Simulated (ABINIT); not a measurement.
## A GW chain in ABINIT: AgBr (F-43m)

How does a plane-wave GW calculation on AgBr (F-43m) run from the first input to the gap?

Calculated with ABINIT 10.8.3; LDA and many-body steps on it, plane waves.

## Step 1: The starting structure

The structure is cubic, space group F-43m (No. 216). Conventional cell: a = 6.240 Å, b = 6.240 Å, c = 6.240 Å, α = 90.00°, β = 90.00°, γ = 90.00°. Ag has 4 Br at 2.70 Å nearest. Nearest to Br lie 4 Ag at 2.70 Å. Farther neighbours and most contacts between anions are not listed.

The cell and positions are those that the Materials Project relaxed with its own functionals (PBE, PBE+U or r2SCAN), kept fixed. This is not the form that AgBr usually takes at ambient conditions.

## Step 2: Ground state

This step: ABINIT 10.8.3; DFT, LDA, plane waves, norm-conserving pseudopotentials.

The ground-state density comes first.

File run.abi:

```
acell 3*1.0 Angstrom
rprim 
  -0.000000000000 3.119896340000 3.119896340000
  3.119896340000 -0.000000000000 3.119896340000
  3.119896340000 3.119896340000 -0.000000000000
ntypat 2
znucl 47 35
natom 2
typat 1 2
xred 
  0.000000000000 0.000000000000 0.000000000000
  0.750000000000 0.750000000000 0.750000000000
pp_dirpath "pseudos"
pseudos "Ag.upf, Br.upf"
ecut 39
ngkpt 6 6 6
nshiftk 1
shiftk 0 0 0
kptopt 1
chksymbreak 0
nband 18
occopt 1
tolvrs 1e-10
nstep 60
prtwf 0
optforces 0
optstress 0
indata_prefix "in"
outdata_prefix "out"
tmpdata_prefix "tmp"
```

Launch:

```
$ OMP_NUM_THREADS=1 mpirun -n 8 abinit run.abi > log
```

Numbers of over 12 decimals in the logs are rounded to 6 here.

The log of the run:

```text
.Version 10.8.3 of ABINIT. v10.8.2 released Aug 2026.

 Symmetries : space group F-4 3 m (#216); Bravais cF (face-center cubic)
================================================================================
 Values of the parameters that define the memory need of the present run
     intxc =       0    ionmov =       0      iscf =       7    lmnmax =       6
     lnmax =       6     mgfft =      48  mpssoang =       3    mqgrid =    3001
     natom =       2  nloc_mem =       1    nspden =       1   nspinor =       1
    nsppol =       1      nsym =      24    n1xccc =    2501    ntypat =       2
    occopt =       1   xclevel =       1
-    mband =          18        mffmem =           1         mkmem =           2
       mpw =        4785          nfft =      110592          nkpt =          16
================================================================================
  Rough estimation (10% accuracy) of disk space for files :
================================================================================

--------------------------------------------------------------------------------
------------- Echo of variables that govern the present computation ------------
--------------------------------------------------------------------------------
 -outvars: echo values of preprocessed input variables --------
            acell      1.8897261259E+00  1.8897261259E+00  1.8897261259E+00 Bohr

      chksymbreak           0
             ecut      3.90000000E+01 Hartree
-          fftalg         312

              ixc       -1012
              kpt      0.00000000E+00  0.00000000E+00  0.00000000E+00
                       1.66666667E-01  0.00000000E+00  0.00000000E+00
                       3.33333333E-01  0.00000000E+00  0.00000000E+00
                       5.00000000E-01  0.00000000E+00  0.00000000E+00
                       1.66666667E-01  1.66666667E-01  0.00000000E+00
                       3.33333333E-01  1.66666667E-01  0.00000000E+00
                       5.00000000E-01  1.66666667E-01  0.00000000E+00
                      -3.33333333E-01  1.66666667E-01  0.00000000E+00
                      -1.66666667E-01  1.66666667E-01  0.00000000E+00
   [... 5 further rows ...]
                      -3.33333333E-01  3.33333333E-01  1.66666667E-01
                      -3.33333333E-01  5.00000000E-01  1.66666667E-01
         kptrlatt        6    0    0      0    6    0      0    0    6
          kptrlen      5.00270945E+01
P           mkmem           2
            natom           2
            nband          18
            ngfft          48      48      48
             nkpt          16
            nstep          60
             nsym          24
           ntypat           2
              occ      2.000000  2.000000  2.000000  2.000000  2.000000  2.000000
                       2.000000  2.000000  2.000000  2.000000  2.000000  2.000000
                       2.000000  0.000000  0.000000  0.000000  0.000000  0.000000
        optforces           0
        optstress           0
            prtwf           0
            rprim     -0.0000000000E+00  3.1198963400E+00  3.1198963400E+00
[...]
spgroup         216

           tolvrs      1.00000000E-10

             xred      0.0000000000E+00  0.0000000000E+00  0.0000000000E+00
[...]
znucl       47.00000   35.00000

================================================================================

 chkinp: Checking input parameters for consistency.

================================================================================
== DATASET  1 ==================================================================
-   mpi_nproc: 8, omp_nthreads: 1 (-1 if OMP is not activated)

--- !DatasetInfo
iteration_state: {dtset: 1, }
dimensions: {natom: 2, nkpt: 16, mband: 18, nsppol: 1, nspinor: 1, nspden: 1, mpw: 4785, }
cutoff_energies: {ecut:  39.0, pawecutdg:  -1.0, }
electrons: {nelect:   2.60000000E+01, charge:   0.00000000E+00, occopt:   1.00000000E+00, tsmear:   1.00000000E-02, }

 Real(R)+Recip(G) space primitive vectors, cartesian coordinates (Bohr,Bohr^-1):
 R(1)=  0.0000000  5.8957496  5.8957496  G(1)= -0.0848069  0.0848069  0.0848069
 R(2)=  5.8957496  0.0000000  5.8957496  G(2)=  0.0848069 -0.0848069  0.0848069
 R(3)=  5.8957496  5.8957496  0.0000000  G(3)=  0.0848069  0.0848069 -0.0848069
 Unit cell volume ucvol=  4.0987091E+02 bohr^3
 Angles (23,13,12)=  6.00000000E+01  6.00000000E+01  6.00000000E+01 degrees

 getcut: wavevector=  0.0000  0.0000  0.0000  ngfft=  48  48  48
         ecut(hartree)=     39.000   => boxcut(ratio)=   2.04781

--- Pseudopotential description ------------------------------------------------
- Ag Generated using ONCVPSP code by D. R. Hamann
- 47.00000  19.00000  180309                  znucl, zion, pspdat
12 -1012 2 -1 1484                            pspcod,pspxc,lmax,lloc,mmax
     nproj     2     2     2
  pspatm : epsatm=   27.75151743
         --- l  ekb(1:nproj) -->
[...]
pspatm: atomic psp has been read  and splines computed

- Br Generated using ONCVPSP code by D. R. Hamann
- 35.00000   7.00000  180309                  znucl, zion, pspdat
12 -1012 2 -1 1084                            pspcod,pspxc,lmax,lloc,mmax
     nproj     2     2     2
  pspatm : epsatm=   10.24179696
         --- l  ekb(1:nproj) -->
[...]
2    2.423121    0.400160
 pspatm: atomic psp has been read  and splines computed

   9.87826174E+02                                ecore*ucvol(ha*bohr**3)
--------------------------------------------------------------------------------

_setup2: Arith. and geom. avg. npw (full set) are    4766.199    4766.187

================================================================================

--- !BeginCycle
iteration_state: {dtset: 1, }
solver: {iscf: 7, nstep: 60, nline: 4, wfoptalg: 0, }
tolerances: {tolvrs: 1.00E-10, }

     iter   Etot(hartree)      deltaE(h)  residm     vres2
 ETOT  1  -170.42518666314    -1.704E+02 2.047E-01 1.844E+02
 ETOT  2  -170.75361170703    -3.284E-01 6.020E-02 1.935E+02
 ETOT  3  -170.78140024139    -2.779E-02 2.019E-03 4.472E+00
 ETOT  4  -170.78157657941    -1.763E-04 2.707E-04 2.053E+00
 ETOT  5  -170.78180286942    -2.263E-04 3.300E-04 2.638E-03
 ETOT  6  -170.78180338570    -5.163E-07 6.496E-05 1.886E-04
 ETOT  7  -170.78180339602    -1.032E-08 6.243E-05 2.954E-05
 ETOT  8  -170.78180339788    -1.867E-09 1.167E-05 5.127E-06
 ETOT  9  -170.78180339842    -5.360E-10 1.143E-05 3.099E-09
 ETOT 10  -170.78180339842     2.302E-12 2.122E-06 1.045E-10
 ETOT 11  -170.78180339842    -1.762E-12 2.175E-06 1.472E-11

 At SCF step   11       vres2   =  1.47E-11 < tolvrs=  1.00E-10 =>converged.

--- !ResultsGS
iteration_state: {dtset: 1, }
comment   : Summary of ground state results
lattice_vectors:
- [ -0.0000000,   5.8957496,   5.8957496, ]
- [  5.8957496,  -0.0000000,   5.8957496, ]
- [  5.8957496,   5.8957496,  -0.0000000, ]
lattice_lengths: [   8.33785,    8.33785,    8.33785, ]
lattice_angles: [ 60.000,  60.000,  60.000, ] # degrees, (23, 13, 12)
lattice_volume:   4.0987091E+02
convergence: {deltae: -1.762E-12, res2:  1.472E-11, residm:  2.175E-06, diffor:  0.000E+00, }
etotal    :  -1.70781803E+02
entropy   :   0.00000000E+00
fermie    :   7.87790950E-02
cartesian_stress_tensor: null
pressure_GPa: null
xred      :
- [  0.0000E+00,   0.0000E+00,   0.0000E+00, Ag]
- [  7.5000E-01,   7.5000E-01,   7.5000E-01, Br]
cartesian_forces: null
force_length_stats: {min: null, max: null, mean: null, }

 Integrated electronic density in atomic spheres:
 ------------------------------------------------
 Atom  Sphere_radius  Integrated_density
    1        2.00000         16.34426474
    2        2.00000          4.15785361
================================================================================

 ----iterations are completed or convergence reached----

 Mean square residual over all n,k,spin=   77.446E-10; max=  21.749E-07
 reduced coordinates (array xred) for    2 atoms
       0.000000000000      0.000000000000      0.000000000000
       0.750000000000      0.750000000000      0.750000000000
 rms dE/dt=  0.0000E+00; max dE/dt=  0.0000E+00; dE/dt below (all hartree)
    1       0.000000000000      0.000000000000      0.000000000000
    2       0.000000000000      0.000000000000      0.000000000000

 cartesian coordinates (angstrom) at end:
    1      0.000000     0.000000     0.000000
    2      4.679845     4.679845     4.679845
 length scales=  1.889726125908  1.889726125908  1.889726125908 bohr
              =  1.000000000000  1.000000000000  1.000000000000 angstroms
 prteigrs : about to open file out_EIG
 Fermi (or HOMO) energy (hartree) =   0.07878   Average Vxc (hartree)=  -0.33475
 Eigenvalues (hartree) for nkpt=  16  k points:
 kpt#   1, nband= 18, wtk=  0.00463, kpt=  0.0000  0.0000  0.0000 (reduced coord)
  -3.22026   -1.88226   -1.88226   -1.88226   -0.46262   -0.06772   -0.06772   -0.06772
  -0.01130   -0.01130    0.07878    0.07878    0.07878    0.10765    0.33852    0.33852
   0.33852    0.47651
 prteigrs : prtvol=0 or 1, do not print more k-points.

--- !EnergyTerms
iteration_state     : {dtset: 1, }
comment             : Components of total free energy in Hartree
kinetic             :  5.74931247460638E+01
hartree             :  6.03920773230450E+01
xc                  : -2.81744463024546E+01
Ewald energy        : -8.87549740052056E+01
psp_core            :  2.41009098255622E+00
local_psp           : -1.74039940642558E+02
non_local_psp       : -1.07735499866865E-01
total_energy        : -1.70781803398420E+02
total_energy_eV     : -4.64720961605958E+03
band_energy         : -1.88740926569775E+01

== END DATASET(S) ==============================================================
================================================================================

 -outvars: echo values of variables after computation  --------
           etotal     -1.7078180340E+02
            nband          18
             nkpt          16
          spgroup         216
 [... the other variables as echoed above ...]

 Calculation completed.
```

Elapsed: 9 s, on 8 MPI ranks of Arm Neoverse V1, shared host; peak memory 0.64 GiB.

Numbers from this step:

```yaml
total_energy: -4647.2096 eV
gap: 0.7856 eV
k_of_the_valence_top: 0, 0, 0
k_of_the_conduction_bottom: 0, 0, 0
least_direct_gap: 0.7856 eV
```

The gap is direct, at Γ.

## Step 3: Bands along the symmetry lines

Levels along a band path, at the cheap level, show where the edges lie and whether the meshes to come will hold them.

File run.abi:

```
acell 3*1.0 Angstrom
rprim 
  -0.000000000000 3.119896340000 3.119896340000
  3.119896340000 -0.000000000000 3.119896340000
  3.119896340000 3.119896340000 -0.000000000000
ntypat 2
znucl 47 35
natom 2
typat 1 2
xred 
  0.000000000000 0.000000000000 0.000000000000
  0.750000000000 0.750000000000 0.750000000000
pp_dirpath "pseudos"
pseudos "Ag.upf, Br.upf"
ecut 39
iscf -2
irdden 1
kptopt 0
nkpt 50
kpt 
  0.00000000 0.00000000 0.00000000
  -0.06250000 -0.06250000 0.00000000
  -0.12500000 -0.12500000 0.00000000
  -0.18750000 -0.18750000 0.00000000
  -0.25000000 -0.25000000 0.00000000
  -0.31250000 -0.31250000 0.00000000
  -0.37500000 -0.37500000 0.00000000
  -0.43750000 -0.43750000 0.00000000
  -0.50000000 -0.50000000 0.00000000
  -0.48437500 -0.48437500 0.03125000
  -0.46875000 -0.46875000 0.06250000
  -0.45312500 -0.45312500 0.09375000
  -0.43750000 -0.43750000 0.12500000
  -0.42187500 -0.42187500 0.15625000
  -0.40625000 -0.40625000 0.18750000
  -0.39062500 -0.39062500 0.21875000
  -0.37500000 -0.37500000 0.25000000
  -0.37500000 0.00000000 0.37500000
  -0.32812500 0.00000000 0.32812500
  -0.28125000 0.00000000 0.28125000
  -0.23437500 0.00000000 0.23437500
  -0.18750000 0.00000000 0.18750000
  -0.14062500 0.00000000 0.14062500
  -0.09375000 0.00000000 0.09375000
  -0.04687500 0.00000000 0.04687500
  0.00000000 0.00000000 0.00000000
  0.00000000 0.00000000 0.06250000
  0.00000000 0.00000000 0.12500000
  0.00000000 0.00000000 0.18750000
  0.00000000 0.00000000 0.25000000
  0.00000000 0.00000000 0.31250000
  0.00000000 0.00000000 0.37500000
  0.00000000 0.00000000 0.43750000
  0.00000000 0.00000000 0.50000000
  -0.06250000 -0.03125000 0.46875000
  -0.12500000 -0.06250000 0.43750000
  -0.18750000 -0.09375000 0.40625000
  -0.25000000 -0.12500000 0.37500000
  -0.31250000 -0.15625000 0.34375000
  -0.37500000 -0.18750000 0.31250000
  -0.43750000 -0.21875000 0.28125000
  -0.50000000 -0.25000000 0.25000000
  -0.50000000 -0.28125000 0.21875000
  -0.50000000 -0.31250000 0.18750000
  -0.50000000 -0.34375000 0.15625000
  -0.50000000 -0.37500000 0.12500000
  -0.50000000 -0.40625000 0.09375000
  -0.50000000 -0.43750000 0.06250000
  -0.50000000 -0.46875000 0.03125000
  -0.50000000 -0.50000000 0.00000000
istwfk *1
nband 20
nbdbuf 2
tolwfr 1e-08
nstep 40
prtwf 0
prtvol 0
indata_prefix "in"
outdata_prefix "out"
tmpdata_prefix "tmp"
```

The log of the run:

```text
.Version 10.8.3 of ABINIT. v10.8.2 released Aug 2026.

 Symmetries : space group F-4 3 m (#216); Bravais cF (face-center cubic)
[... echo of the input left out ...]
== DATASET  1 ==================================================================
-   mpi_nproc: 8, omp_nthreads: 1 (-1 if OMP is not activated)

--- !DatasetInfo
iteration_state: {dtset: 1, }
dimensions: {natom: 2, nkpt: 50, mband: 20, nsppol: 1, nspinor: 1, nspden: 1, mpw: 4801, }
cutoff_energies: {ecut:  39.0, pawecutdg:  -1.0, }
electrons: {nelect:   2.60000000E+01, charge:   0.00000000E+00, occopt:   1.00000000E+00, tsmear:   1.00000000E-02, }

 Real(R)+Recip(G) space primitive vectors, cartesian coordinates (Bohr,Bohr^-1):
 R(1)=  0.0000000  5.8957496  5.8957496  G(1)= -0.0848069  0.0848069  0.0848069
 R(2)=  5.8957496  0.0000000  5.8957496  G(2)=  0.0848069 -0.0848069  0.0848069
 R(3)=  5.8957496  5.8957496  0.0000000  G(3)=  0.0848069  0.0848069 -0.0848069
 Unit cell volume ucvol=  4.0987091E+02 bohr^3
 Angles (23,13,12)=  6.00000000E+01  6.00000000E+01  6.00000000E+01 degrees

 getcut: wavevector=  0.0000  0.0000  0.0000  ngfft=  48  48  48
         ecut(hartree)=     39.000   => boxcut(ratio)=   2.04781

--- Pseudopotential description ------------------------------------------------
- Ag Generated using ONCVPSP code by D. R. Hamann
- 47.00000  19.00000  180309                  znucl, zion, pspdat
12 -1012 2 -1 1484                            pspcod,pspxc,lmax,lloc,mmax
     nproj     2     2     2
  pspatm : epsatm=   27.75151743
         --- l  ekb(1:nproj) -->
             0    9.563916   -0.377404
             1    3.385278   -0.142579
             2   -1.707172   -0.417657
 pspatm: atomic psp has been read  and splines computed

- Br Generated using ONCVPSP code by D. R. Hamann
- 35.00000   7.00000  180309                  znucl, zion, pspdat
12 -1012 2 -1 1084                            pspcod,pspxc,lmax,lloc,mmax
     nproj     2     2     2
  pspatm : epsatm=   10.24179696
         --- l  ekb(1:nproj) -->
[...]
pspatm: atomic psp has been read  and splines computed

--------------------------------------------------------------------------------

================================================================================
 prteigrs : about to open file out_EIG
 Non-SCF case, kpt    1 (  0.00000  0.00000  0.00000), residuals and eigenvalues=
  6.55E-09  2.22E-09  5.75E-09  8.70E-09  2.76E-09  3.09E-09  5.17E-09  5.70E-09
  3.11E-09  4.61E-09  3.25E-09  8.15E-09  9.22E-09  6.34E-09  3.34E-09  6.36E-09
  8.15E-09  8.48E-09  5.31E-06  4.94E-06
 -3.2203E+00 -1.8823E+00 -1.8823E+00 -1.8823E+00 -4.6262E-01 -6.7718E-02
 -6.7718E-02 -6.7718E-02 -1.1300E-02 -1.1300E-02  7.8779E-02  7.8779E-02
  7.8779E-02  1.0765E-01  3.3852E-01  3.3852E-01  3.3852E-01  4.7651E-01
  5.1196E-01  5.1197E-01
 Non-SCF case, kpt    2 ( -0.06250 -0.06250  0.00000), residuals and eigenvalues=
[...]
4.9186E-01  5.1260E-01
 Non-SCF case, kpt    3 ( -0.12500 -0.12500  0.00000), residuals and eigenvalues=
[...]
1.65E-09  3.04E-09  5.80E-07  3.15E-08
[...]
5.1452E-01  5.1995E-01
[...]
Non-SCF case, kpt   49 ( -0.50000 -0.46875  0.03125), residuals and eigenvalues=
[...]
5.3722E-01  5.6468E-01
 Non-SCF case, kpt   50 ( -0.50000 -0.50000  0.00000), residuals and eigenvalues=
[...]
-4.8500E-02 -4.8500E-02 -9.2341E-03 -6.9173E-03  3.9314E-03  2.2938E-02
  2.2938E-02  2.2883E-01  2.5095E-01  3.8120E-01  4.4745E-01  4.4745E-01
  5.3486E-01  5.6296E-01

--- !ResultsGS
iteration_state: {dtset: 1, }
comment   : Summary of ground state results
lattice_vectors:
- [ -0.0000000,   5.8957496,   5.8957496, ]
- [  5.8957496,  -0.0000000,   5.8957496, ]
- [  5.8957496,   5.8957496,  -0.0000000, ]
lattice_lengths: [   8.33785,    8.33785,    8.33785, ]
lattice_angles: [ 60.000,  60.000,  60.000, ] # degrees, (23, 13, 12)
lattice_volume:   4.0987091E+02
convergence: {deltae:  0.000E+00, res2:  0.000E+00, residm:  9.978E-09, diffor:  0.000E+00, }
etotal    :  -1.70781803E+02
entropy   :   0.00000000E+00
fermie    :   7.87790950E-02
cartesian_stress_tensor: null
pressure_GPa: null
xred      :
- [  0.0000E+00,   0.0000E+00,   0.0000E+00, Ag]
- [  7.5000E-01,   7.5000E-01,   7.5000E-01, Br]
cartesian_forces: null
force_length_stats: {min: null, max: null, mean: null, }

 Integrated electronic density in atomic spheres:
 ------------------------------------------------
 Atom  Sphere_radius  Integrated_density
[...]
================================================================================

 ----iterations are completed or convergence reached----

 Mean square residual over all n,k,spin=   46.468E-10; max=  99.782E-10
 reduced coordinates (array xred) for    2 atoms
       0.000000000000      0.000000000000      0.000000000000
       0.750000000000      0.750000000000      0.750000000000

 cartesian coordinates (angstrom) at end:
[...]
length scales=  1.889726125908  1.889726125908  1.889726125908 bohr
              =  1.000000000000  1.000000000000  1.000000000000 angstroms
 prteigrs : about to open file out_EIG
 Eigenvalues (hartree) for nkpt=  50  k points:
 kpt#   1, nband= 20, wtk=  1.00000, kpt=  0.0000  0.0000  0.0000 (reduced coord)
[...]
kpt#   2, nband= 20, wtk=  1.00000, kpt= -0.0625 -0.0625  0.0000 (reduced coord)
[...]
kpt#   3, nband= 20, wtk=  1.00000, kpt= -0.1250 -0.1250  0.0000 (reduced coord)
[...]
kpt#  49, nband= 20, wtk=  1.00000, kpt= -0.5000 -0.4687  0.0313 (reduced coord)
[...]
0.44179    0.44789    0.53722    0.56468
 kpt#  50, nband= 20, wtk=  1.00000, kpt= -0.5000 -0.5000  0.0000 (reduced coord)
  -3.22027   -1.88228   -1.88227   -1.88227   -0.45401   -0.08086   -0.04850   -0.04850
  -0.00923   -0.00692    0.00393    0.02294    0.02294    0.22883    0.25095    0.38120
   0.44745    0.44745    0.53486    0.56296

== END DATASET(S) ==============================================================
================================================================================

 -outvars: echo values of variables after computation  --------
            nband          20
             nkpt          50
          spgroup         216
 [... the other variables as echoed above ...]

 Calculation completed.
```

It took 12 s on 8 MPI ranks; peak memory 0.58 GiB.

This step gave:

```yaml
gap: 0.7856 eV
k_of_the_valence_top: 0, 0, 0
k_of_the_conduction_bottom: 0, 0, 0
least_direct_gap: 0.7856 eV
```

The gap is 0.786 eV, as in the run before at this level.

Electronic bands along the path, in eV, zero at the top of the highest filled band:

```csv
point,band 10,band 11,band 12,band 13,band 14,band 15,band 16,band 17
Γ,-2.45,0.00,0.00,0.00,0.79,7.07,7.07,7.07
halfway,-2.39,-1.16,-0.74,-0.74,2.92,5.42,8.16,8.16
X,-2.33,-2.04,-1.52,-1.52,4.08,4.68,8.23,10.03
halfway,-2.35,-2.18,-1.55,-1.43,4.32,4.81,8.15,9.51
U,-2.40,-2.21,-1.59,-1.19,4.55,5.28,7.82,8.92
jump to K,-2.40,-2.21,-1.59,-1.19,4.55,5.28,7.82,8.92
halfway,-2.41,-1.50,-0.91,-0.33,2.97,6.15,6.97,7.69
Γ,-2.45,0.00,0.00,0.00,0.79,7.07,7.07,7.07
halfway,-2.45,-1.37,-0.30,-0.30,2.31,6.22,7.47,7.47
L,-2.40,-2.32,-0.62,-0.62,3.02,6.63,7.47,7.47
halfway,-2.40,-2.23,-1.27,-0.90,4.09,6.05,6.90,8.25
W,-2.24,-2.16,-1.92,-1.23,5.06,5.63,6.94,7.90
halfway,-2.31,-2.20,-1.68,-1.34,4.63,4.87,8.07,8.49
X,-2.33,-2.04,-1.52,-1.52,4.08,4.68,8.23,10.03
```

(Part 1 of 2 ends here.)

[Paths, hosts, dates, memory and timing lines, banners, echoed tables and standing remarks are left out of the program output.]

[Logs are printed without paths, hosts, clocks, repeated set-up lines and the standing remarks that a program may print on its own settings, such as how far it seeks lower states.]

[Runs of the session that timed out or met a known fault of the program may be left out.]

[Hosts, paths, dates, database ids (printed as entryN), source tags and the programs' standing remarks are cut or masked in the printed files.]

[G0W0 gaps are taken among the corrected bands and points alone; a level outside them can change the order at an edge.]

[Where the unnamed code stands beside ABINIT at settings called matched, ABINIT's density can come from a denser mesh and the files from another edition; pairs whose starting gaps differed by over 0.03 eV were left out, so agreement reads better than it is.]
